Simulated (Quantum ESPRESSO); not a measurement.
**AlN: the gap against the share of exact exchange**

How does the gap of AlN depend on the share of exact exchange in a hybrid functional?

Method: DFT PBE, scalar-relativistic, plane waves, PseudoDojo norm-conserving pseudopotentials, table sr-pbe-0.4.1-standard, in the first sound run; inputs show where later runs differ, in Quantum ESPRESSO 7.5.

The database entry behind the starting cell differs from later determinations by our own check (inner coordinate u about 0.002 short), so it need not match the best structure at ambient conditions.

### 1. The structure

It takes space group P6_3mc (No. 186, hexagonal). The conventional cell has a = 3.113 Å, b = 3.113 Å, c = 4.981 Å, α = 90.00°, β = 90.00°, γ = 120.00°. Nearest to Al lie 4 N at 1.89 Å. Nearest to N lie 4 Al at 1.89 Å. Farther neighbours and most contacts between anions are not listed.

### 2. Ground state

The semilocal ground state, on a finer mesh, as the point of departure.

Contents of scf.in:

```
&control
   calculation = 'scf'
   prefix = 'x'
   outdir = './tmp'
   pseudo_dir = './pseudo'
   tprnfor = .true.
   tstress = .true.
/
&system
   ibrav = 0
   nat = 4
   ntyp = 2
   ecutwfc = 84.0
   occupations = 'fixed'
   nbnd = 10
/
&electrons
   conv_thr = 1.0d-12
   mixing_beta = 0.7
   electron_maxstep = 100
/
ATOMIC_SPECIES
 Al     26.9815  Al.upf
 N      14.0070  N.upf
CELL_PARAMETERS angstrom
     3.113000000    0.000000000    0.000000000
    -1.556500000    2.695937000    0.000000000
     0.000000000    0.000000000    4.981000000
ATOMIC_POSITIONS crystal
 Al     0.333333000   0.666667000   0.000000000
 Al     0.666667000   0.333333000   0.500000000
 N      0.333333000   0.666667000   0.380000000
 N      0.666667000   0.333333000   0.880000000
K_POINTS automatic
 9 9 6 0 0 0
```

Run with:

```sh
> OMP_NUM_THREADS=1 mpirun -n 4 pw.x -nk 4 -in scf.in > scf.out
```

The log of the run:

```text
Program PWSCF v.7.5

     This program is part of the open-source Quantum ESPRESSO suite
     for quantum simulation of materials; please cite
         "P. Giannozzi et al., J. Phys.:Condens. Matter 21 395502 (2009);
         "P. Giannozzi et al., J. Phys.:Condens. Matter 29 465901 (2017);
         "P. Giannozzi et al., J. Chem. Phys. 152 154105 (2020);
     in publications or presentations arising from this work. More details at

     Message from routine setup:
     using ibrav=0 with symmetry is DISCOURAGED, use correct ibrav instead

     G-vector sticks info
     --------------------
     sticks:   dense  smooth     PW     G-vecs:    dense   smooth      PW
     Sum         805     805    241                29383    29383    4685

     Using Slab Decomposition

     bravais-lattice index     =            0
     lattice parameter (alat)  =       5.8827  a.u.
     unit-cell volume          =     282.0993 (a.u.)^3
     number of atoms/cell      =            4
     number of atomic types    =            2
     number of electrons       =        16.00
     number of Kohn-Sham states=           10
     kinetic-energy cutoff     =      84.0000  Ry
     charge density cutoff     =     336.0000  Ry
     scf convergence threshold =      1.0E-12
     mixing beta               =       0.7000
     number of iterations used =            8  plain     mixing
     Exchange-correlation= PBE
                           (   1   4   3   4   0   0   0)

     celldm(1)=   5.882717  celldm(2)=   0.000000  celldm(3)=   0.000000
     celldm(4)=   0.000000  celldm(5)=   0.000000  celldm(6)=   0.000000

     crystal axes: (cart. coord. in units of alat)
               a(1) = (   1.000000   0.000000   0.000000 )
               a(2) = (  -0.500000   0.866025   0.000000 )
               a(3) = (   0.000000   0.000000   1.600064 )

     reciprocal axes: (cart. coord. in units 2 pi/alat)
               b(1) = (  1.000000  0.577350 -0.000000 )
               b(2) = (  0.000000  1.154701  0.000000 )
               b(3) = (  0.000000 -0.000000  0.624975 )

     PseudoPot. # 1 for Al read from file:
     ./pseudo/Al.upf
     Pseudo is Norm-conserving + core correction, Zval =  3.0
     Using radial grid of 1876 points,  6 beta functions with:
                l(1) =   0
                l(2) =   0
                l(3) =   1
                l(4) =   1
                l(5) =   2
                l(6) =   2

     PseudoPot. # 2 for N  read from file:
     ./pseudo/N.upf
     Pseudo is Norm-conserving + core correction, Zval =  5.0
     Using radial grid of 1058 points,  4 beta functions with:
                l(1) =   0
                l(2) =   0
                l(3) =   1
                l(4) =   1

     atomic species   valence    mass     pseudopotential
     Al                3.00    26.98150     Al( 1.00)
     N                 5.00    14.00700     N ( 1.00)

     12 Sym. Ops. (no inversion) found ( 6 have fractional translation)

   Cartesian axes

     site n.     atom                  positions (alat units)
         1        Al     tau(   1) = (  -0.0000005   0.5773505   0.0000000  )
         2        Al     tau(   2) = (   0.5000005   0.2886748   0.8000321  )
         3        N      tau(   3) = (  -0.0000005   0.5773505   0.6080244  )
         4        N      tau(   4) = (   0.5000005   0.2886748   1.4080565  )

     number of k points=    48
                       cart. coord. in units 2pi/alat
        k(    1) = (   0.0000000   0.0000000   0.0000000), wk =   0.0041152
        k(    2) = (   0.0000000   0.0000000   0.1041625), wk =   0.0082305
        k(    3) = (   0.0000000   0.0000000   0.2083250), wk =   0.0082305
        k(    4) = (   0.0000000   0.0000000  -0.3124875), wk =   0.0041152
        k(    5) = (   0.0000000   0.1283001   0.0000000), wk =   0.0246914
        k(    6) = (   0.0000000   0.1283001   0.1041625), wk =   0.0493827
        k(    7) = (   0.0000000   0.1283001   0.2083250), wk =   0.0493827
        k(    8) = (   0.0000000   0.1283001  -0.3124875), wk =   0.0246914
        k(    9) = (   0.0000000   0.2566001   0.0000000), wk =   0.0246914
        k(   10) = (   0.0000000   0.2566001   0.1041625), wk =   0.0493827
        k(   11) = (   0.0000000   0.2566001   0.2083250), wk =   0.0493827
        k(   12) = (   0.0000000   0.2566001  -0.3124875), wk =   0.0246914
        k(   13) = (   0.0000000   0.3849002   0.0000000), wk =   0.0246914
        k(   14) = (   0.0000000   0.3849002   0.1041625), wk =   0.0493827
        k(   15) = (   0.0000000   0.3849002   0.2083250), wk =   0.0493827
        k(   16) = (   0.0000000   0.3849002  -0.3124875), wk =   0.0246914
[...]
k(   41) = (   0.2222222   0.5132003   0.0000000), wk =   0.0493827
        k(   42) = (   0.2222222   0.5132003   0.1041625), wk =   0.0987654
        k(   43) = (   0.2222222   0.5132003   0.2083250), wk =   0.0987654
        k(   44) = (   0.2222222   0.5132003  -0.3124875), wk =   0.0493827
        k(   45) = (   0.3333333   0.5773503   0.0000000), wk =   0.0082305
        k(   46) = (   0.3333333   0.5773503   0.1041625), wk =   0.0164609
        k(   47) = (   0.3333333   0.5773503   0.2083250), wk =   0.0164609
        k(   48) = (   0.3333333   0.5773503  -0.3124875), wk =   0.0082305

     Dense  grid:    29383 G-vectors     FFT dimensions: (  36,  36,  60)

     Initial potential from superposition of free atoms

     starting charge      15.9951, renormalised to      16.0000
     Starting wfcs are   16 randomized atomic wfcs

     per-process dynamical memory:    29.3 Mb

     Self-consistent Calculation

     iteration #  1     ecut=    84.00 Ry     beta= 0.70
     Davidson diagonalization with overlap
     ethr =  1.00E-02,  avg # of iterations =  3.0

     total energy              =     -50.67448205 Ry
     estimated scf accuracy    <       1.20018442 Ry

     iteration #  2     ecut=    84.00 Ry     beta= 0.70
     Davidson diagonalization with overlap
     ethr =  7.50E-03,  avg # of iterations =  2.0

     total energy              =     -51.05948334 Ry
     estimated scf accuracy    <       0.73794679 Ry

     iteration #  3     ecut=    84.00 Ry     beta= 0.70
     Davidson diagonalization with overlap
     ethr =  4.61E-03,  avg # of iterations =  2.0

     total energy              =     -51.16387059 Ry
     estimated scf accuracy    <       0.01523660 Ry

     iteration #  4     ecut=    84.00 Ry     beta= 0.70
     Davidson diagonalization with overlap
     ethr =  9.52E-05,  avg # of iterations =  4.9

     total energy              =     -51.17471963 Ry
     estimated scf accuracy    <       0.03271158 Ry

[...]
iteration # 11     ecut=    84.00 Ry     beta= 0.70
     Davidson diagonalization with overlap
     ethr =  3.31E-12,  avg # of iterations =  5.8

     total energy              =     -51.17716155 Ry
     estimated scf accuracy    <          3.1E-09 Ry

     iteration # 12     ecut=    84.00 Ry     beta= 0.70
     Davidson diagonalization with overlap
     ethr =  3.31E-12,  avg # of iterations =  4.3

     total energy              =     -51.17716155 Ry
     estimated scf accuracy    <          3.3E-09 Ry

     iteration # 13     ecut=    84.00 Ry     beta= 0.70
     Davidson diagonalization with overlap
     ethr =  3.31E-12,  avg # of iterations =  2.2

     total energy              =     -51.17716155 Ry
     estimated scf accuracy    <          4.4E-10 Ry

     iteration # 14     ecut=    84.00 Ry     beta= 0.70
     Davidson diagonalization with overlap
     ethr =  2.73E-12,  avg # of iterations =  2.0

     total energy              =     -51.17716155 Ry
     estimated scf accuracy    <          3.5E-12 Ry

     iteration # 15     ecut=    84.00 Ry     beta= 0.70
     Davidson diagonalization with overlap
     ethr =  1.00E-13,  avg # of iterations =  3.8

     total energy              =     -51.17716155 Ry
     estimated scf accuracy    <          5.5E-12 Ry

     iteration # 16     ecut=    84.00 Ry     beta= 0.70
     Davidson diagonalization with overlap
     ethr =  1.00E-13,  avg # of iterations =  1.0

     total energy              =     -51.17716155 Ry
     estimated scf accuracy    <          3.6E-12 Ry

     iteration # 17     ecut=    84.00 Ry     beta= 0.70
     Davidson diagonalization with overlap
     ethr =  1.00E-13,  avg # of iterations =  1.0

     End of self-consistent calculation

          k = 0.0000 0.0000 0.0000 (  3693 PWs)   bands (ev):

    -8.0388  -5.8880   1.1319   6.2748   6.2749   6.9261   6.9261   7.1061
    11.3269  13.7821

          k = 0.0000 0.0000 0.1042 (  3657 PWs)   bands (ev):

    -7.9323  -6.0961   1.5030   6.3161   6.3161   6.5089   6.8801   6.8801
    11.8157  13.8473

          k = 0.0000 0.0000 0.2083 (  3670 PWs)   bands (ev):

    -7.6239  -6.5908   2.4760   5.2262   6.4306   6.4306   6.7562   6.7562
    12.7629  13.9018

          k = 0.0000 0.0000-0.3125 (  3688 PWs)   bands (ev):

    -7.1503  -7.1503   3.7932   3.7932   6.5910   6.5910   6.5911   6.5911
    13.5726  13.5726

          k = 0.0000 0.1283 0.0000 (  3673 PWs)   bands (ev):

    -7.8824  -5.8007   1.3184   5.5714   6.0769   6.2479   6.8986   7.0364
    12.0138  14.3883

          k = 0.0000 0.1283 0.1042 (  3675 PWs)   bands (ev):

    -7.7782  -5.9986   1.6616   5.6176   5.9529   6.1271   6.8281   6.8381
    12.3573  14.4415

          k = 0.0000 0.1283 0.2083 (  3675 PWs)   bands (ev):

    -7.4765  -6.4731   2.5566   4.9573   5.8751   6.2674   6.4893   6.6773
    13.1204  14.4118

          k = 0.0000 0.1283-0.3125 (  3690 PWs)   bands (ev):

    -7.0149  -7.0149   3.7428   3.7428   6.1585   6.1585   6.4672   6.4672
    13.9196  13.9196

          k = 0.0000 0.2566 0.0000 (  3657 PWs)   bands (ev):

    -7.4388  -5.5822   1.8600   4.0719   4.9955   5.6698   6.7687   6.7756
    13.1298  14.9081

          k = 0.0000 0.2566 0.1042 (  3670 PWs)   bands (ev):

    -7.3417  -5.7484   2.0789   4.1877   4.7980   5.7336   6.6756   6.6829
    13.1296  14.9015

          k = 0.0000 0.2566 0.2083 (  3685 PWs)   bands (ev):

    -7.0627  -6.1583   2.6286   3.9848   4.9038   5.9137   6.2667   6.4591
    13.3204  14.5006

          k = 0.0000 0.2566-0.3125 (  3678 PWs)   bands (ev):

    -6.6415  -6.6415   3.3170   3.3170   5.5791   5.5791   6.1757   6.1757
    13.8376  13.8376

          k = 0.0000 0.3849 0.0000 (  3671 PWs)   bands (ev):

    -6.7993  -5.3720   2.6330   2.6987   3.8191   5.2909   6.2407   6.5876
    13.3657  13.8327

          k = 0.0000 0.3849 0.1042 (  3664 PWs)   bands (ev):

    -6.7172  -5.4841   2.2232   3.1928   3.8007   5.3637   6.3220   6.4822
    12.9893  13.7923

          k = 0.0000 0.3849 0.2083 (  3667 PWs)   bands (ev):

    -6.4846  -5.7762   2.1381   2.8431   4.6062   5.5706   6.2035   6.2115
    12.7116  13.5986

          k = 0.0000 0.3849-0.3125 (  3670 PWs)   bands (ev):

    -6.1452  -6.1452   2.3813   2.3813   5.5638   5.5638   5.8755   5.8755
    13.0474  13.0474

          k = 0.0000 0.5132 0.0000 (  3664 PWs)   bands (ev):

[...]
k = 0.0000 0.5132 0.1042 (  3652 PWs)   bands (ev):

[...]
k = 0.0000 0.5132 0.2083 (  3668 PWs)   bands (ev):

[...]
k = 0.0000 0.5132-0.3125 (  3666 PWs)   bands (ev):

[...]
k = 0.1111 0.1925 0.0000 (  3677 PWs)   bands (ev):

[...]
k = 0.1111 0.1925-0.3125 (  3682 PWs)   bands (ev):

[...]
k = 0.1111 0.3208-0.3125 (  3670 PWs)   bands (ev):

[...]
k = 0.1111 0.4491-0.3125 (  3666 PWs)   bands (ev):

[...]
k = 0.1111 0.5774-0.3125 (  3652 PWs)   bands (ev):

[...]
k = 0.2222 0.3849 0.1042 (  3675 PWs)   bands (ev):

[...]
k = 0.2222 0.3849 0.2083 (  3665 PWs)   bands (ev):

[...]
k = 0.2222 0.3849-0.3125 (  3666 PWs)   bands (ev):

[...]
k = 0.2222 0.5132 0.0000 (  3658 PWs)   bands (ev):

    -5.9179  -5.3496   2.2056   3.1961   3.9000   4.0107   5.2097   5.3489
    12.5391  14.9113

          k = 0.2222 0.5132 0.1042 (  3656 PWs)   bands (ev):

    -5.8736  -5.3787   2.1382   2.8199   3.6311   4.6381   5.0172   5.7523
    12.7816  14.8235

          k = 0.2222 0.5132 0.2083 (  3660 PWs)   bands (ev):

    -5.7556  -5.4667   2.0039   2.3541   3.6079   4.4739   5.6022   6.2558
    13.2547  14.3770

          k = 0.2222 0.5132-0.3125 (  3644 PWs)   bands (ev):

    -5.6037  -5.6037   2.0463   2.0463   3.9583   3.9583   6.2315   6.2315
    13.7515  13.7515

          k = 0.3333 0.5774 0.0000 (  3672 PWs)   bands (ev):

    -5.5436  -5.5436   2.3178   3.3534   3.3534   4.6901   4.7350   4.7350
    12.1813  15.4824

          k = 0.3333 0.5774 0.1042 (  3654 PWs)   bands (ev):

    -5.5322  -5.5322   2.4315   2.9624   2.9624   4.4516   5.2463   5.2464
    12.5812  15.4265

          k = 0.3333 0.5774 0.2083 (  3654 PWs)   bands (ev):

    -5.5092  -5.5092   2.4806   2.4806   2.7626   3.8941   5.9936   5.9936
    13.5402  15.1771

          k = 0.3333 0.5774-0.3125 (  3666 PWs)   bands (ev):

    -5.4975  -5.4975   2.2976   2.2976   3.2766   3.2766   6.3244   6.3244
    14.5454  14.5455

     highest occupied, lowest unoccupied level (ev):     7.1061   11.3269

!    total energy              =     -51.17716155 Ry
     estimated scf accuracy    <          1.4E-14 Ry

     The total energy is the sum of the following terms:
     one-electron contribution =      -2.07191758 Ry
     hartree contribution      =      11.37789956 Ry
     xc contribution           =     -16.99669480 Ry
     ewald contribution        =     -43.48644873 Ry

     convergence has been achieved in  17 iterations

     Forces acting on atoms (cartesian axes, Ry/au):

     atom    1 type  1   force =     0.00000000    0.00000000   -0.00507745
     atom    2 type  1   force =     0.00000000    0.00000000   -0.00507745
     atom    3 type  2   force =     0.00000000    0.00000000    0.00507745
     atom    4 type  2   force =     0.00000000    0.00000000    0.00507745

     Total force =     0.010155     Total SCF correction =     0.000000

     Computing stress (Cartesian axis) and pressure

          total   stress  (Ry/bohr**3)                   (kbar)     P=       33.55
   0.00019081   0.00000000   0.00000000           28.07        0.00        0.00
   0.00000000   0.00019081   0.00000000            0.00       28.07        0.00
   0.00000000   0.00000000   0.00030249            0.00        0.00       44.50

     Writing all to output data dir ./tmp/x.save/ :
     XML data file, charge density, pseudopotentials, collected wavefunctions

   JOB DONE.
```

The job ended after 13 s (4 MPI ranks of Arm Neoverse V2, shared host; peak memory 0.08 GiB; 51 s of CPU time).

This step gave:

```
free energy                  : -696.3008 eV
energy per atom              : -174.0752 eV
volume per atom              : 10.45 Å³
pressure                     : 3.355 GPa
gap on the ground-state mesh : 4.221 eV
```

Force by atom:

```csv
atom,x (eV/Å),y (eV/Å),z (eV/Å),size
Al1,0.000,0.000,-0.131,0.131
Al2,0.000,0.000,-0.131,0.131
N3,0.000,0.000,0.131,0.131
N4,0.000,0.000,0.131,0.131
```

At this level the gap is 4.22 eV on the k-mesh of the self-consistent run, which can miss the band edges.

(Continued in part 2 of 3.)

[Launcher and loader lines and one remark on files are left out of these logs.]

[Logs are printed without paths, hosts, clocks, repeated set-up lines and the standing remarks that a program may print on its own settings, such as how far it seeks lower states.]

[Hosts, paths, dates, database ids (printed as entryN), source tags and the programs' standing remarks are cut or masked in the printed files.]
